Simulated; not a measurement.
# C (Fd-3m): P_C, q = +1, part 2 of 2

One charge state (+1) of a substitutional impurity in C (Fd-3m), run in a cell of 128 host atoms with 1 C taken out and 1 P put in.

Plane-wave PAW DFT, PBEsol; relaxation and single points of a defect supercell at fixed charge in a uniform background.

So far: Set-up; Geometry, PBEsol.

## Step 3: Single point

Level of this step: plane-wave PAW DFT, PBEsol; single point of a charged defect supercell on the structure relaxed with PBEsol; PAW set soft_1.

Defect states can disperse in a cell of this size, so the energy is taken again at a 2×2×2 shifted mesh, on the relaxed structure. This run also reports how far each state near the gap is spread.

The sampling is now a 2×2×2 shifted mesh.

Contents of qp1.point/input.yaml:

```yaml
crystal:
  checkpoint: "../qp1.relax.run"
  host: checkpoint
total_charge: 1
basis:
  ecutwfc: 420
  xc_grid: 2
hamiltonian:
  xc: pbesol
  pseudopotentials: { kind: paw, paw: { folder: soft_1 }, xc_functional: pbe }
kpoints:
  mp_grid: { grid: [2, 2, 2], shift: [0.5, 0.5, 0.5] }
scf:
  occupations: { method: fermi_dirac, width: 0.01 }
  max_iter: 60
output:
  forces: true
  eigenvalues: true
  charged_corrections:
    epsilon: 5.87
    static_epsilon: 5.87
    defect_position: [0.5, 0.5, 0.5]
  eigenstates: { localisation: true }
  populations: true
  band_densities: [{ bands: [v1, v1] }, { bands: [c1, c1] }]
  write_density: true
  write_potential: true
  volumetric_format: npy
  elf: true
checkpoint:
  read: "../qp1.relax.run"
  write: "../qp1.point.run"
  compress: false
  write_wavefunctions: false
  write_every: 100000
```

Started as:

```sh
> dft run input.yaml --threads 4 --pin off --max-ram 7536MiB --backend cpu --events-out ev --progress --plain --runs-dir out
```

Numbers of over 12 decimals in the logs are rounded to 6 here.

The log of the run:

```text
[...]
crystal.checkpoint: the structure is that of <dir>, a `relax` run, at its step 6: its result, under pbesol at a charge of 1 e; 128 atoms read, 0 with a starting moment; crystal.structure_sha256 for this input is
[...]
Crystal: 128 atoms, lattice volume = 718.100 Å³
Basis set: ecut = 420 eV, 14163 PW (Γ), exchange–correlation on 144×144×144 points (8 copies of the dense FFT grid, shifted against one another)
Bands: 384, of which v1, the nominal top of the filled ones, is band 256 counted from 1 (255 counted from 0)
Symmetry: 1 space group operations
[...]
k-points: 4 of 8 (time reversal used)
[...]
iter 1 solved again at ethr=4.82e-6 eV; its pass at ethr=3.10e-3 eV (dr2=2.47e-2 eV) is discarded
[...]
SCF iter   6: F=-32077.969579 eV  HF=-32077.969579 eV  |F-HF|=1.73e-9  |Δ(HF+E_count)|=   2.54e-8  Δρ=1.46e-6  dr2=9.59e-9  ethr=1.95e-11  ⟨swp⟩=13.8  Hψ=9832  notcnv=0
SCF 1 converged in 6 iterations: F = -32077.969579 eV  dr2 = 9.59e-9
[...]
SCF converged after 6 iterations
Free energy (F): -32077.969579 eV
[...]
Internal energy: -32077.969579 eV  (E = F + TS)
E sigma→0 (E₀):  -32077.969579 eV
Fermi energy:    15.527859 eV
[...]
--- Forces (eV/Å), atoms counted from 1 ---
  atom   1  C      0.03492112     0.03580521     0.03568021
  atom   2  C     -0.03558350    -0.03576357    -0.03628991
  [... 51 atoms left out ...]
  atom  54  C      0.02647690    -0.06519354    -0.06979086
  [... 23 atoms left out ...]
  atom  78  C     -0.07015806     0.02340614    -0.06601067
  [... 5 atoms left out ...]
  atom  84  C     -0.06981512    -0.07441493     0.02856765
  atom  85  P      0.03068983     0.03503660     0.02271273
  atom  86  C     -0.03337014    -0.03010176    -0.03144712
  [... 4 atoms left out ...]
  atom  91  C      0.05611914     0.03960011     0.03124292
  [... 1 atom left out ...]
  atom  93  C      0.03963835     0.00624457     0.03690597
  [... 15 atoms left out ...]
  atom 109  C      0.03884982     0.03106763     0.05754361
  [... 5 atoms left out ...]
  atom 115  C      0.04055155     0.05821187     0.02920516
  [... 1 atom left out ...]
  atom 117  C      0.00666481     0.03783883     0.03711878
  [... 11 atoms left out ...]
  max |Σ_I F_I| component: 1.96e-6 eV/Å
--- Charged-cell corrections in eV (Makov–Payne, q = +1.000 e, ε = 5.870) ---
[...]
E_corr1          = +0.395605  (monopole, q²α_M/2εL)
[...]
--- Band table (eV) ---
[...]
[... further k-points left out ...]
--- Löwdin populations: 128 sites ---
  site symbol       q [e]
     0      C      3.9821
     1      C      3.9823
  [... 51 atoms left out ...]
    53      C      4.1962
  [... 23 atoms left out ...]
    77      C      4.1962
  [... 5 atoms left out ...]
    83      C      4.1963
    84      P      3.6287
    85      C      4.1947
  [... 4 atoms left out ...]
    90      C      3.9833
  [... 1 atom left out ...]
    92      C      3.9835
  [... 15 atoms left out ...]
   108      C      3.9833
  [... 5 atoms left out ...]
   114      C      3.9833
  [... 1 atom left out ...]
   116      C      3.9835
  [... 11 atoms left out ...]
  spilling = 0.003400 (of n_electrons = 512.000000)
--- Band densities, each state counted as filled ---
  window                                       electrons  max residual (eV)  cut levels
  bands: [v1, v1]                               2.000000             2.4e-9           1
  bands: [c1, c1]                               2.000000             3.7e-4           1
```

Wall time 1.7 min (4 threads of Arm Neoverse V2, shared host); peak memory 4.7 GiB; 6.7 min of CPU time.

Under PBEsol at a 2×2×2 shifted mesh the largest force component on this structure is 0.07 eV/Å.

States next to the filling edge at the first k-point, on the run's own zero (eigenstates.tsv). The participation number counts the atoms that a state is spread over, of 128; bands count from 0.

```
spin  band  energy (eV)  occupation  participation  largest share on  share
both   250       12.175        2.00           92.4               C86   0.02
both   251       12.432        2.00          125.4               C42   0.01
both   252       12.433        2.00          125.4               C36   0.01
both   253       12.952        2.00          124.9                C2   0.01
both   254       13.461        2.00          126.0               C26   0.01
both   255       13.461        2.00          126.0                C8   0.01
both   256       17.741        0.00           26.3               P85   0.16
both   257       17.742        0.00           26.3               P85   0.16
both   258       17.747        0.00           26.1               P85   0.16
both   259       18.131        0.00          110.7               C86   0.02
both   260       18.131        0.00          110.7               C86   0.02
```

Under PBEsol at the first k-point of a 2×2×2 shifted mesh, the highest filled state is spread over 126 of 128 atoms, and the lowest empty one, 4.28 eV above it, is spread over 26 of 128 atoms.

Löwdin populations of the atoms near the centre, and their excess over far atoms of the same element, which can also hold differences between inequivalent host sites (the log counts sites from 0):

```
atom  distance from the centre (Å)  electrons  excess
 P85                          0.01      3.629       -
 C84                          1.69      4.196   0.214
 C78                          1.69      4.196   0.214
 C86                          1.69      4.195   0.213
 C54                          1.70      4.196   0.214
C115                          2.55      3.983   0.001
C117                          2.55      3.984   0.002
C109                          2.55      3.983   0.001
```

Smooth density of the highest filled band in the ac plane at fractional y = 0.500, through the centre, with atoms of C and P within 0.45 Å of it.

Values in units of 1e-2 Å⁻³, 13 rows by 16 columns, each cell a mean:
```
0.7 0.3 0.0 0.3 0.6 0.2 0.0 0.4 0.7 0.2 0.0 0.4 0.7 0.3 0.0 0.3
0.4 0.3 0.1 0.1 0.3 0.3 0.1 0.1 0.3 0.3 0.1 0.1 0.3 0.3 0.1 0.1
1.3 0.7 0.4 0.6 1.0 0.6 0.3 0.6 1.3 0.7 0.3 0.6 1.3 0.7 0.4 0.6
0.9 0.4 0.1 0.4 0.7 0.3 0.1 0.4 0.7 0.3 0.1 0.5 0.9 0.4 0.1 0.6
0.3 0.3 0.0 0.1 0.2 0.1 0.0 0.1 0.2 0.2 0.1 0.1 0.3 0.3 0.1 0.1
1.0 0.5 0.3 0.4 0.6 0.3 0.2 0.2 0.5 0.4 0.2 0.3 1.0 0.6 0.3 0.4
1.1 0.5 0.2 0.6 0.8 0.3 0.1 0.1 0.2 0.3 0.1 0.5 1.0 0.6 0.2 0.7
0.4 0.2 0.0 0.1 0.3 0.2 0.0 0.0 0.2 0.2 0.0 0.1 0.3 0.2 0.0 0.1
0.7 0.5 0.2 0.2 0.6 0.4 0.2 0.2 0.4 0.3 0.1 0.2 0.6 0.4 0.2 0.3
1.2 0.6 0.2 0.7 1.0 0.5 0.2 0.6 0.8 0.4 0.2 0.5 1.1 0.5 0.2 0.7
0.5 0.2 0.0 0.2 0.5 0.2 0.0 0.2 0.6 0.2 0.0 0.1 0.5 0.2 0.0 0.2
0.5 0.4 0.2 0.2 0.5 0.4 0.2 0.2 0.4 0.3 0.2 0.2 0.5 0.3 0.2 0.2
1.4 0.8 0.3 0.7 1.3 0.7 0.3 0.7 1.3 0.7 0.3 0.7 1.4 0.8 0.3 0.7
```
Columns run along a (10.1 Å), rows up along c (10.1 Å). Atoms in or near the plane, at fractional coordinates: C at (0.00, 0.00), C at (0.00, 0.25), C at (0.00, 0.50), C at (0.00, 0.75), C at (0.25, 0.00), C at (0.25, 0.25), C at (0.25, 0.50), C at (0.25, 0.75), C at (0.50, 0.00), C at (0.50, 0.25), P at (0.50, 0.50), C at (0.50, 0.75), C at (0.75, 0.00), C at (0.75, 0.25) and more.

Smooth density of the lowest empty band in the ac plane at fractional y = 0.500, through the centre, with atoms of C and P within 0.45 Å of it.

Ten steps, logarithmic in the rise over the least value, from '_' (0.000 Å⁻³) to '@' (0.077 Å⁻³), each cell a mean:
```
==::::......::::::..____..::----::....::====--::..::==++
::::----::......::..__....::::::::::::::::::::::::::----
__::++++==--....::::::..::--==--::....::::..::::::::::::
__--++**++==--::::----::----==++==::__::::::::----::::..
::::==++----==--::--==::--======++==..::----::::::::::--
----::----++**==::::----::======----::::------::::..--==
==--..::--**##**--::==++==--==**++--::..::----::::::--==
::....::--++****--==**####++--==++==--::..........::::::
__..------========**##%%@@%%**++========--::--..__..::..
..--====--==++==++####%%@@@@%%****====++==--====::..::::
::::==++====**++==**####%%@@%%**##++==++**====++==::::--
------======++++--==**######**##%%##++--====--====--::--
::--::::--==++++----**%%@@@@##%%@@@@##++----====----::::
..........::----::::++##%%@@%%##@@@@%%**==::::--::......
____________....::--==++**######%%%%##**++------::..____
__....______....::--------==++######**==----====--::..__
............::::::::::..::::--==++++==--....::--::::::..
::::..____::::----....::==++++++==--==****==--::......::
::::::____..::::::..__::==++++**++==++**##**====::....::
..::::..____......____..--============++++==--====--....
__..::..________..______::--======----------==++++==::__
__::::::............____..::--==++==::....::==**++==--..
....::::..::::::......__..----------..::::------==--::::
::..______..::::..______..::----..____::==----..__..--==
```
Columns run along a (10.1 Å), rows up along c (10.1 Å). Atoms in or near the plane, at fractional coordinates: C at (0.00, 0.00), C at (0.00, 0.25), C at (0.00, 0.50), C at (0.00, 0.75), C at (0.25, 0.00), C at (0.25, 0.25), C at (0.25, 0.50), C at (0.25, 0.75), C at (0.50, 0.00), C at (0.50, 0.25), P at (0.50, 0.50), C at (0.50, 0.75), C at (0.75, 0.00), C at (0.75, 0.25) and more.

ELF in the ac plane at fractional y = 0.500, through the centre, with atoms of C and P within 0.45 Å of it. It is the smooth field of the valence electrons, not physical close to the nuclei.

Ten even steps from '_' (0.07) to '@' (0.89), each cell a mean:
```
::==++--::====::==++--::====::==**--::====::==**--::====
%%@@##::____==%%@@##::____==%%@@##::____==%%@@##::____==
**%%##==..__::**%%%%++....::**%%%%++..__::**%%%%++..__::
##**++**##++++####++**##++++####++****++++####++****++++
##@@####@@%%==##@@####@@%%==##@@####@@%%++##@@####@@%%==
..##%%**####....##%%**##%%::..**%%++####::..##%%**##%%::
::==++--::====--++++--::====--==++::::====::==**--::====
%%@@##::__..++%%%%**::____==##@@##--____==%%@@##::____==
**%%%%==..__--**####++::..--**####++::__::**%%%%++..__::
##**++****==++##****%%%%++++%%%%++**##++++####++**##++++
##@@####@@%%==##%%##%%@@**..++@@%%##%%%%++##@@####@@%%==
..####**##%%....**##**%%**____++%%****##::..**%%**##%%::
::==++--::++==::++++::--==..__..====::====--==**--::====
%%@@##::__..++%%@@##::__..++##%%##--____==%%@@##--____==
**%%%%++..__::**%%%%++..__--##@@@@**..__::**%%%%++..__::
##**++****++++##**++****====**##****++==++##**++****++++
##@@####@@%%++##@@####@@%%++##%%****%%##++##@@####@@%%==
..##%%**##%%....**%%**##%%::..##%%**##%%::..##%%**##%%::
::==**--::====::==**--::++==::==**==--++==::==**--::====
%%@@##::____==%%@@##::__..++%%%%##::__..==##@@##--____==
**%%%%++..__::**%%%%++..__::**%%%%==..__::**%%%%++..__::
##**++****++++##**++****++++##**++****++++####++****++++
##@@####@@%%==##@@####@@%%++##@@**##@@%%++##@@####@@%%==
..##%%**##%%....##%%**##%%::..##%%**##%%::..##%%**##%%::
```
Columns run along a (10.1 Å), rows up along c (10.1 Å). Atoms in or near the plane, at fractional coordinates: C at (0.00, 0.00), C at (0.00, 0.25), C at (0.00, 0.50), C at (0.00, 0.75), C at (0.25, 0.00), C at (0.25, 0.25), C at (0.25, 0.50), C at (0.25, 0.75), C at (0.50, 0.00), C at (0.50, 0.25), P at (0.50, 0.50), C at (0.50, 0.75), C at (0.75, 0.00), C at (0.75, 0.25) and more.

From the caveats of place-levels on the PBEsol run of this state at a 2×2×2 shifted mesh, each cut to its opening words:

- charge +1: how wide its charge is, is not read beside other atoms or cores, and a band state would take no correction

## Step 4: Summary of results

* charge: +1
* total moment: none, the run has no spin polarisation
* energy gained in the first finished relaxation of this state as set up: 9.10 eV, from the randomly displaced start
* largest displacement from the ideal sites: 0.16 Å
* neighbours of P85: C 1.69, C 1.69, C 1.69, C 1.69, C 2.55, C 2.55, C 2.55, C 2.55, C 2.55, C 2.55, C 2.55, C 2.55, C 2.55, C 2.56 Å
* move of P85 off its site: 0.00 Å
* highest filled state at the first k-point: spread over 126 of 128 atoms
* lowest empty state at the first k-point: 4.28 eV above it, spread over 26 of 128 atoms

At charge +1 the cell relaxes by 9.10 eV from its start (a figure that depends in part on that start) in its first finished relaxation; after the last one (PBEsol) atoms stand up to 0.16 Å from the ideal sites; at the first k-point the highest filled state is spread over 126 of 128 atoms and the lowest empty one lies 4.28 eV above it. place-levels (PBEsol) holds charge +1 at 0 μB, and puts (+1/0) at 3.65 eV above the valence top, with a gap of 4.02 eV. The energy fell by 9.096 eV from the randomly displaced start; against the sites as typed, C86 ends farthest off, by 0.16 Å, once the mean shift is taken out. Against a neutral run at the same places, place-levels reads the difference in charge as wide (1.94 Å where it is widest against the cell, wide from 1.42 Å); the carrier so read can be that of either run. Keep in mind: PBEsol makes the gap too small and tends to spread out bound carriers.

[Logs are printed without paths, hosts, clocks, repeated set-up lines and the standing remarks that a program may print on its own settings, such as how far it seeks lower states.]

[Hosts, paths, dates, database ids (printed as entryN), source tags and the programs' standing remarks are cut or masked in the printed files.]

[A defect's name tells the site on which it was built; relaxed atoms can leave that site.]

[For some hosts the program warned that the k-mesh of the response run may be too coarse for force constants and the static dielectric constant; such warnings are not shown here.]
